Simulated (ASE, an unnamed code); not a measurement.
# Forces and charges in ThTi2O6 (C2/m) (216 atoms)

What does DFT give for ThTi2O6 (C2/m) (216 atoms) as built?

Main program and level: unnamed code; Kohn-Sham DFT, PBEsol, PAW (set soft_2), plane waves.

## (1) The starting structure

The cell holds 216 atoms: 24 Th, 48 Ti and 144 O. Its edges and angles: a = 19.644 Å, b = 11.472 Å, c = 14.072 Å, α = 90.0°, β = 118.8°, γ = 90.0°. It derives from ThTi2O6 (C2/m), repeated 2×3×2. ThTi2O6, space group C2/m, structure from the Crystallography Open Database, 2 x 3 x 2 conventional cells; every coordinate displaced by a Gaussian of 0.02 Å.

Limits known from the start: Sampling is at Γ alone, for a cell whose shortest periodic width is 11 Å. Spin–orbit coupling is left out, which matters for the levels of the heavy elements.

## (2) Plane-wave single point

One self-consistent run at the given positions yields energy and forces.

File input.yaml:

```yaml
crystal:
  lattice:
    - [19.644, 0.0, 0.0]
    - [0.0, 11.472, 0.0]
    - [-6.78784, 0.0, 12.32665]
  atoms:
    - { symbol: Th, position: [0.99965, 0.00071, 0.99998] }
    - { symbol: Th, position: [0.24991, 0.16691, 0.00113] }
    - { symbol: Ti, position: [0.40903, 0.00028, 0.19456] }
    - { symbol: Ti, position: [0.08708, 0.00052, 0.30264] }
    - { symbol: Ti, position: [0.16065, 0.166, 0.19379] }
    - { symbol: Ti, position: [0.33874, 0.16674, 0.30226] }
    - { symbol: O, position: [0.39842, 0.16608, 0.20401] }
    - { symbol: O, position: [0.10115, 0.16512, 0.29505] }
    - { symbol: O, position: [0.15227, 0.00145, 0.20637] }
    - { symbol: O, position: [0.35035, 0.00052, 0.29388] }
    - { symbol: O, position: [0.48662, 0.99662, 0.15606] }
    - { symbol: O, position: [0.01193, 0.00066, 0.34052] }
    - { symbol: O, position: [0.23836, 0.16632, 0.15706] }
    - { symbol: O, position: [0.26245, 0.16698, 0.34124] }
    - { symbol: O, position: [0.33114, 0.00044, 0.05921] }
    - { symbol: O, position: [0.17001, 0.99916, 0.44093] }
    - { symbol: O, position: [0.08184, 0.16633, 0.05727] }
    - { symbol: O, position: [0.41791, 0.16404, 0.43975] }
    - { symbol: Th, position: [0.0001, 0.99754, 0.5006] }
    - { symbol: Th, position: [0.2515, 0.16807, 0.49747] }
    - { symbol: Ti, position: [0.407, 0.00041, 0.69369] }
    - { symbol: Ti, position: [0.08988, 0.00121, 0.80346] }
    - { symbol: Ti, position: [0.15985, 0.16728, 0.69746] }
    - { symbol: Ti, position: [0.33859, 0.1673, 0.80348] }
    - { symbol: O, position: [0.39697, 0.1666, 0.70429] }
    - { symbol: O, position: [0.09971, 0.1668, 0.79105] }
    - { symbol: O, position: [0.1475, 0.99667, 0.7039] }
    - { symbol: O, position: [0.35126, 0.9991, 0.79248] }
    - { symbol: O, position: [0.48672, 0.99979, 0.65845] }
    - { symbol: O, position: [0.01177, 0.99851, 0.84112] }
    - { symbol: O, position: [0.23629, 0.16701, 0.65766] }
    - { symbol: O, position: [0.26178, 0.16796, 0.84252] }
    [... 178 atom lines left out ...]
    - { symbol: O, position: [0.73706, 0.83181, 0.65564] }
    - { symbol: O, position: [0.76351, 0.83536, 0.84312] }
    - { symbol: O, position: [0.82849, 0.66277, 0.55943] }
    - { symbol: O, position: [0.67053, 0.66473, 0.94098] }
    - { symbol: O, position: [0.57901, 0.83222, 0.55992] }
    - { symbol: O, position: [0.92033, 0.83527, 0.94043] }
kpoints:
  mp_grid: { grid: [1, 1, 1] }
hamiltonian:
  xc: pbesol
scf:
  occupations: { method: fermi_dirac, width: 0.05 }
output:
  forces: true
  stress: true
  populations: true
  dos:
    method: { smearing: { sigma: 0.15 } }
    de: 0.1
    projected: { site_lists: { O: [O], Th: [Th], Ti: [Ti] } }
  eigenvalues: true
  write_density: true
  write_potential: true
  volumetric_format: npy
```

On the command line:

```sh
$ dft run input.yaml --threads 4 --pin off --max-ram 15872MiB --backend cpu --events-out ev --progress --plain --runs-dir out
```

Numbers of over 12 decimals in the logs are rounded to 6 here.

What it wrote:

```text
Th: projections on atomic orbitals take those of the free atom [Xe 4f14 5d10] 5f0 6s2 6p6 6d2 7s2, of charge +0.00 (hamiltonian.pseudopotentials.projection_atoms); the dataset's partial waves leave at most 9.8e-5 of an orbital's norm unspanned inside its sphere
Engine: dft, aarch64-unknown-linux-gnu
Pseudopotentials: kind: paw
Pseudopotential: Th, paw, valence charge 12, recommended cutoff 420 eV (normal), Th.paw
Pseudopotential: Ti, paw, valence charge 12, recommended cutoff 420 eV (normal), Ti.paw
Pseudopotential: O, paw, valence charge 6, recommended cutoff 420 eV (normal), O.paw
[... 3 lines on functional and potentials left out ...]
Crystal: 216 atoms, lattice volume = 2777.884 Å³
Basis set: ecut = 420 eV, 54319 PW (Γ), exchange–correlation on 270×160×192 points (8 copies of the dense FFT grid, shifted against one another)
Bands: 1080, of which v1, the nominal top of the filled ones, is band 864 counted from 1 (863 counted from 0)
Symmetry: 1 space group operations
Space group: P1 (ITA 1), of the structure as read, at distance tolerance 1.4e-4 Å
k-points: 1
[... 10 lines on functional and potentials left out ...]
Initial density: superposition of atomic densities (neutral atoms: chi_scale 0, normalization atom), corrected by the library's trained network
Initial wavefunctions: pseudopotential atomic-orbital guess
Functional: x = pbesol(κ = 0.804, μ = 0.123457), c = pbesol(β = 0.046)
SCF iter   1: F=—  HF=-513213.766876 eV  |F-HF|=—  |Δ(HF+E_count)|=         —  Δρ=1.67e-2  dr2=6.46e0  ethr=1.77e-3  ⟨swp⟩=5.0  Hψ=4139  notcnv=0  defer=32
preconditioner: auto → Resta (q_TF=auto, 2.521 Å⁻¹)  ε∞=6.4  [insulator: Δε(μ)=2.961 eV  Ē_g=10.946 eV  σ=0.050 eV  W_gap=1.00  n_scr=752 (ndim 8)  ℏωp=25.4 eV  f_vac=0.076  D(μ)=0.00/eV (n_scr^D=0)  ε∞_Penn≈6.4]
SCF iter   2: F=—  HF=-513212.555182 eV  |F-HF|=—  |Δ(HF+E_count)|=    1.21e0  Δρ=6.75e-3  dr2=1.17e0  ethr=3.74e-4  ⟨swp⟩=2.0  Hψ=1845  notcnv=0  defer=203
SCF iter   3: F=—  HF=-513212.353120 eV  |F-HF|=—  |Δ(HF+E_count)|=   2.02e-1  Δρ=1.92e-3  dr2=8.30e-2  ethr=6.76e-5  ⟨swp⟩=2.0  Hψ=1322  notcnv=0  defer=203
SCF iter   4: F=—  HF=-513212.352741 eV  |F-HF|=—  |Δ(HF+E_count)|=   3.79e-4  Δρ=7.20e-4  dr2=1.16e-2  ethr=4.80e-6  ⟨swp⟩=2.0  Hψ=1483  notcnv=0  defer=203
SCF iter   5: F=—  HF=-513212.356793 eV  |F-HF|=—  |Δ(HF+E_count)|=   4.05e-3  Δρ=3.82e-4  dr2=4.04e-3  ethr=6.73e-7  ⟨swp⟩=2.0  Hψ=1525  notcnv=0  defer=203
SCF iter   6: F=—  HF=-513212.356484 eV  |F-HF|=—  |Δ(HF+E_count)|=   3.09e-4  Δρ=9.84e-5  dr2=3.34e-4  ethr=2.34e-7  ⟨swp⟩=2.0  Hψ=1386  notcnv=0  defer=203
SCF iter   7: F=—  HF=-513212.356788 eV  |F-HF|=—  |Δ(HF+E_count)|=   3.04e-4  Δρ=7.20e-5  dr2=1.47e-4  ethr=1.94e-8  ⟨swp⟩=2.0  Hψ=1499  notcnv=0  defer=203
SCF iter   8: F=—  HF=-513212.356771 eV  |F-HF|=—  |Δ(HF+E_count)|=   1.67e-5  Δρ=2.37e-5  dr2=1.73e-5  ethr=8.49e-9  ⟨swp⟩=2.0  Hψ=1444  notcnv=0  defer=203
SCF iter   9: F=—  HF=-513212.356866 eV  |F-HF|=—  |Δ(HF+E_count)|=   9.49e-5  Δρ=9.70e-6  dr2=3.06e-6  ethr=1.00e-9  ⟨swp⟩=2.0  Hψ=1944  notcnv=0  defer=203
SCF iter  10: F=—  HF=-513212.356867 eV  |F-HF|=—  |Δ(HF+E_count)|=   1.57e-6  Δρ=6.66e-6  dr2=1.27e-6  ethr=1.77e-10  ⟨swp⟩=2.0  Hψ=1708  notcnv=0  defer=203
SCF iter  11: F=—  HF=-513212.356867 eV  |F-HF|=—  |Δ(HF+E_count)|=   1.43e-7  Δρ=4.06e-6  dr2=4.66e-7  ethr=7.34e-11  ⟨swp⟩=2.0  Hψ=1733  notcnv=0  defer=203
SCF iter  12: F=-513212.356867 eV  HF=-513212.356867 eV  |F-HF|=2.86e-8  |Δ(HF+E_count)|=   2.40e-8  Δρ=1.04e-6  dr2=2.52e-8  ethr=5.79e-12  ⟨swp⟩=19.0  Hψ=8563  notcnv=0
SCF 1 converged in 12 iterations: F = -513212.356867 eV  dr2 = 2.52e-8
  greatest PAW one-centre occupation: 0.999 electrons in one spin orbital (limit 2), on the Ti atom at site 128 (counted from 0), in its partial waves of l = 0
SCF converged after 12 iterations
Free energy (F): -513212.356867 eV
Harris-Foulkes:  -513212.356867 eV  (|F-HF|=2.86e-8)
Internal energy: -513212.356867 eV  (E = F + TS)
E sigma→0 (E₀):  -513212.356867 eV
Fermi energy:    9.961371 eV
--- Per-component energies (eV) ---
  E_band       = -10518.192881
  E_kinetic    = 43778.805794
  E_local      = -119592.206595  (includes V_loc(G=0)·N_el)
  E_nonlocal   = 10963.796152
  E_hartree    = 46146.954477
  E_xc         = -24494.804971
  E_vxc        = -23686.482994  (∫ρ·V_xc dr)
  E_paw        = -355865.800376  (= ΣΔE_a)
  E_vpaw       = -14276.373093  (= ΣTr[D̂ρ^β])
  E_aug_tail   = 0.357607  (compensation charges beyond the density's cutoff)
  E_ewald      = -114164.526747
  E_core_change = 15.067792  (= ΣΔE_core)
  E_smearing   = -0.000000  (= −TS)
  E_closure    = 0.000000  (closes the sum)
  Σ components = -513212.356867   (vs F -513212.356867, Δ=0.00e0)
--- Forces (eV/Å), atoms counted from 1 ---
  atom   1  Th     0.09313317    -0.36692220    -0.26208177
  atom   2  Th     0.10628608     0.25238776    -0.14541540
  atom   3  Ti     1.34027332    -0.04493184     1.48347840
  atom   4  Ti     0.20879866    -0.40619539    -0.82327990
  atom   5  Ti     0.60204834    -0.26984540     1.40916738
  atom   6  Ti    -0.86736440     0.12298915    -1.04910374
  atom   7  O     -1.20905915     0.00896700     0.33359333
  atom   8  O      1.30398777     0.49504338    -0.19355415
  atom   9  O     -1.33532669    -0.33762896     0.07424293
  atom  10  O      1.34453729    -0.54918425    -0.24994750
  atom  11  O      0.85198552     0.19685364    -0.89940551
  atom  12  O     -1.78455520     0.01152057     1.46881269
  atom  13  O      0.99695882     0.04030053    -1.14064577
  atom  14  O     -0.96257970     0.07748722     1.20514520
[...]
atom 215  O     -1.04485572     0.16099723    -1.48499909
  atom 216  O      1.03667575    -0.41979458     1.38443794
  max |Σ_I F_I| component: 5.08e-6 eV/Å
--- Stress (GPa, compression-positive) ---
       -3.330837       0.099530       2.126422
        0.099530      -0.786983      -0.031597
        2.126422      -0.031597       1.151472
  P = ⅓ Tr σ = -0.9888 GPa (-9.888 kbar)
--- Band table (eV) ---
  k-point 0: bands = ["-47.5164", "-47.5080", "-47.4940", "-47.4424", [... 1064 levels ...], "13.7493", "13.7529", "13.7574", "13.7605", "13.7694", "13.7834", "13.7890", "13.8013", "13.8065", "13.8171", "13.8194", "13.8249"]
--- Löwdin populations: 216 sites ---
  site symbol       q [e]
     0     Th     10.8653
     1     Th     10.8613
     2     Ti     10.7165
[...]
215      O      6.5111
  spilling = 0.003264 (of n_electrons = 1728.000000)
```

Run time: 5.5 min. Hardware: 4 threads of Arm Neoverse V1, shared host; peak memory 6.7 GiB; 22 min of CPU time.

The column dr2 measures how far the density is from self-consistency, as an energy; F and HF (Harris–Foulkes) agree once it is small.

Numbers from this run:

```yaml
free_energy: -513212.3569 eV
free_energy_per_atom: -2375.9831 eV/atom
scf_cycles: 12
pressure: -0.9888 GPa
r_m_s_force_component: 0.8194 eV/Å
longest_force: 2.837 eV/Å
fermi_energy: 9.961 eV
spacing_of_highest_filled_and_lowest_empty_level: 3.087 eV
spilling_of_the_projection: 0.003264
```

Neighbours are counted within 2.64 Å (O-Ti), 3.18 Å (O-Th).

Length of the force by element and coordination:

| element | coordination | atoms | mean length of the force (eV/Å) | spread | least | most |
| --- | --- | --- | --- | --- | --- | --- |
| O | all | 144 | 1.46 | 0.411 | 0.591 | 2.84 |
| O | 3 | 96 | 1.50 | 0.485 | 0.591 | 2.84 |
| O | 4 | 48 | 1.39 | 0.168 | 1.04 | 1.88 |
| Th | all | 24 | 0.581 | 0.289 | 0.138 | 1.36 |
| Ti | all | 48 | 1.31 | 0.437 | 0.374 | 2.48 |

Löwdin charges by element and coordination (they lack the spilled electrons, 0.026 e an atom on average):

```
element  coordination  atoms  mean charge (e)  spread   least    most
      O           all    144           -0.582  0.0648  -0.684  -0.487
      O             3     96           -0.540   0.031   -0.59  -0.487
      O             4     48           -0.667  0.0078  -0.684  -0.648
     Th           all     24             1.15  0.0151    1.12    1.18
     Ti           all     48             1.29  0.0086    1.27    1.31
```

Density of states as counts of states in windows of 0.5 eV (from the Fermi level), total and the larger projections:

```csv
from (eV),to (eV),total,O p,Ti d
-10,-6.5,0.0,0.0,0.0
-6.5,-6,2.8,1.9,0.6
-6,-5.5,74.4,50.7,13.9
-5.5,-5,103.9,72.5,17.7
-5,-4.5,131.8,93.9,25.2
-4.5,-4,86.7,64.2,12.7
-4,-3.5,89.9,70.2,9.4
-3.5,-3,97.0,78.9,8.6
-3,-2.5,98.4,85.7,4.7
-2.5,-2,112.1,100.8,3.7
-2,-1.5,64.7,58.5,1.4
-1.5,-1,2.3,2.0,0.0
-1,1,0.0,0.0,0.0
1,1.5,3.6,0.3,3.1
1.5,2,45.2,4.0,37.8
2,2.5,128.9,16.6,99.8
2.5,3,106.5,17.3,76.3
```

Between -26 and -10 eV lie 432 more states.

The stored curve holds about 1296 of the 1728 electrons; the rest, give or take the few that broadening carries across the Fermi level, lie in deeper levels below its range.

The levels nearest the highest filled one (over half full), pooled over k-points and spins:

| level less the highest filled one (eV) | occupation |
| --- | --- |
| -0.0765 | 2 |
| -0.051 | 2 |
| -0.0394 | 2 |
| -0.0201 | 2 |
| -0.0098 | 2 |
| 0 | 2 |
| 3.09 | 0 |
| 3.10 | 0 |
| 3.13 | 0 |
| 3.15 | 0 |
| 3.19 | 0 |
| 3.21 | 0 |

Electrostatic potential energy in the ac plane at fractional y = 0.000, with atoms of Th and Ti and O within 0.2 Å of it. With pseudopotentials it is smooth inside the atoms' cores, unlike the true potential.

Values in eV, 13 rows by 16 columns, each cell a mean:
```
-19  12  14  15  10 -19 -29   3  12 -21  -3  13  15  14   6 -30
 11  14  15  11  11   8 -15  -3  -6  -1  13  15  15   9  11   5
 13  15  12 -26   1   5  -8 -16 -23   5  14  15   3 -25   7   1
  5  16  13   1 -21 -12  -2   0  -3 -23  12  16  11  -1 -24  -8
 15  15  14  -1 -14 -10 -16  10   7   6  15  15  12  -7 -10 -21
 15  13  -5 -20  12   6 -21 -13  11  15  15  13 -17  -9  13  -2
 -5  12   6  11  11 -22 -42 -10  13   1   0  12   7  14   7 -34
 -3  13  15  14  10  -6 -10   6   9 -15   6  14  15  14   7 -10
 14  15  14  -9   5  10 -24 -15 -21   6  15  15  11 -12  10   3
  5  16  10 -14  -6  -5   6 -14 -11  -7  12  15   3 -12 -10   0
  8  15  14   2 -26 -15 -19   9   2 -14  14  15  13  -8 -25 -14
 15  14   8 -13   4   1  -7   1  11  15  15  14   1  -9   8  -5
 12  12  -4  -6  13  -6 -40 -22  11  14  12  11 -13   4  11 -20
```
Columns run along a (16.0 Å, from fractional 0.19 to 1.00 of the cell; values clipped at the 3rd and 97th percentile), rows up along c (14.1 Å). Atoms in or near the plane, at fractional coordinates: Th at (0.00, 0.00), Ti at (0.41, 0.19), O at (0.35, 0.29), O at (0.49, 0.16), O at (0.33, 0.06), Ti at (0.41, 0.69), O at (0.35, 0.79), O at (0.49, 0.66), O at (0.33, 0.56), Th at (0.50, 0.00), Ti at (0.91, 0.20), Ti at (0.59, 0.30), O at (0.65, 0.21), O at (0.85, 0.29) and more.

[end of part 1 of 2]

[Logs are printed without paths, hosts, clocks, repeated set-up lines and the standing remarks that a program may print on its own settings, such as how far it seeks lower states.]

[Hosts, paths, dates, database ids (printed as entryN), source tags and the programs' standing remarks are cut or masked in the printed files.]
